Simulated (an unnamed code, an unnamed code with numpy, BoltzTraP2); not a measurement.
## SrC2: electron mobility, acoustic against temperature, fitted and tested on a withheld row

System: SrC2, 1 Sr and 2 C in the cell, space group I4/mmm. Cell as run: a = 4.462, b = 4.462, c = 4.462 Å, angles 125.1, 125.1, 81.4°, 3 atoms. From the study “What limits the mobility in SrC2”.

Method: DFT PBEsol, scalar-relativistic, plane waves, PAW (unnamed code). Settings shared by all rows: cutoff 420 eV. The relaxation-time mobilities include in-scattering, computed again from the inputs after a first pass without it. The continuum model cannot tell whether a carrier traps itself on a few atoms, as holes do in many halides and oxides. Two models stand side by side: the polaron model dresses the carrier and counts polar modes alone, while the relaxation-time model keeps the bare mass and adds acoustic and impurity scattering, so their mobilities need not agree. Hellwarth's formula also reads low where kT is well under the phonon energy, by about 3kT/2ħω. These are closed-form models on parabolic, isotropic bands, good for trends.

Models at n = N_ionised = 1e16 cm^-3; no intervalley or optical deformation scattering.

The table, with one value held back:

| temperature (K) | electron mobility, acoustic (cm²/Vs) |
| --- | --- |
| 100 | 2910 |
| 150 | 1590 |
| 200 | ? |
| 300 | 561 |
| 400 | 364 |
| 500 | 261 |
| 700 | 157 |

**Question.** What electron mobility, acoustic should the row at temperature = 200 K hold? Fit a suitable law to the other rows.

**Law.** Phonon-limited mobilities often follow a power of the temperature over a limited range, a straight line of ln μ against ln T. Only rows from 200 K up are used. In symbols, ln μ = c0 + c1 ln T, with electron mobility, acoustic in cm²/Vs.

**Fit.** Least squares on 4 rows: the means are 6.11525 for ln T and 5.7119 for ln μ; the sums about the means are Sxx = 0.384441 and Sxy = -0.577556. So c1 = Sxy/Sxx = -1.5023 and c0 = 5.7119 − c1 × 6.11525 = 14.899.

| temperature (K) | ln T | ln μ | computed | fit | computed − fit |
| --- | --- | --- | --- | --- | --- |
| 300 | 5.7038 | 6.3297 | 561 | 561.3 | -0.3 |
| 400 | 5.9915 | 5.8972 | 364 | 364.3 | -0.3 |
| 500 | 6.2146 | 5.5645 | 261 | 260.6 | 0.4 |
| 700 | 6.5511 | 5.0562 | 157 | 157.2 | -0.2 |

The exponent is c1 = -1.5, so μ goes as T^-1.5 over this range. This recovers the T^(−3/2) law that the deformation-potential formula has built in.

**Prediction.** At temperature = 200 K, ln T = 5.2983, the fit gives ln μ = 6.9394, so the law predicts 1032.1 cm²/Vs. The computed value is 1030 cm²/Vs, 2.1 below the prediction (0.2 % of it). The row lies beyond the fitted rows, so this is an extrapolation.

Wall times in the study that this comes from, which may hold more runs than are used here (PBEsol, SrC2, 3 atoms), all on 2 threads of AMD EPYC 7R43 (Zen 3), shared host:

| program | run | k-mesh | cutoff | dense mesh | runs | wall time |
| --- | --- | --- | --- | --- | --- | --- |
| unnamed code | SCF | 6×6×6 | 420 eV | – | 1 | 0.71 s |
| unnamed code | relaxation of atoms | 10×10×10 | 420 eV | – | 1 | 9 s |
| unnamed code | SCF, dense-mesh levels and bands, from a saved state | 10×10×10 | 420 eV | 16×16×16 | 1 | 6.1 s |
| unnamed code | SCF and states at listed k-points, from a saved state | 10×10×10 | 420 eV | – | 3 | 2.2 to 4 s each |
| BoltzTraP2 | BoltzTraP2 interpolation and integration | – | – | 16×16×16 | 1 | 5.3 s |
| unnamed code | relaxation of atoms and states at listed k-points | 8×8×8 | 420 eV | – | 6 | 3.9 to 5.2 s each |
| unnamed code | SCF | 8×8×8 | 420 eV | – | 1 | 1.3 s |
| unnamed code | DFPT phonons | 10×10×10 | 420 eV | – | 1 | 77 s |

[Hosts, paths, dates, database ids (printed as entryN), source tags and the programs' standing remarks are cut or masked in the printed files.]
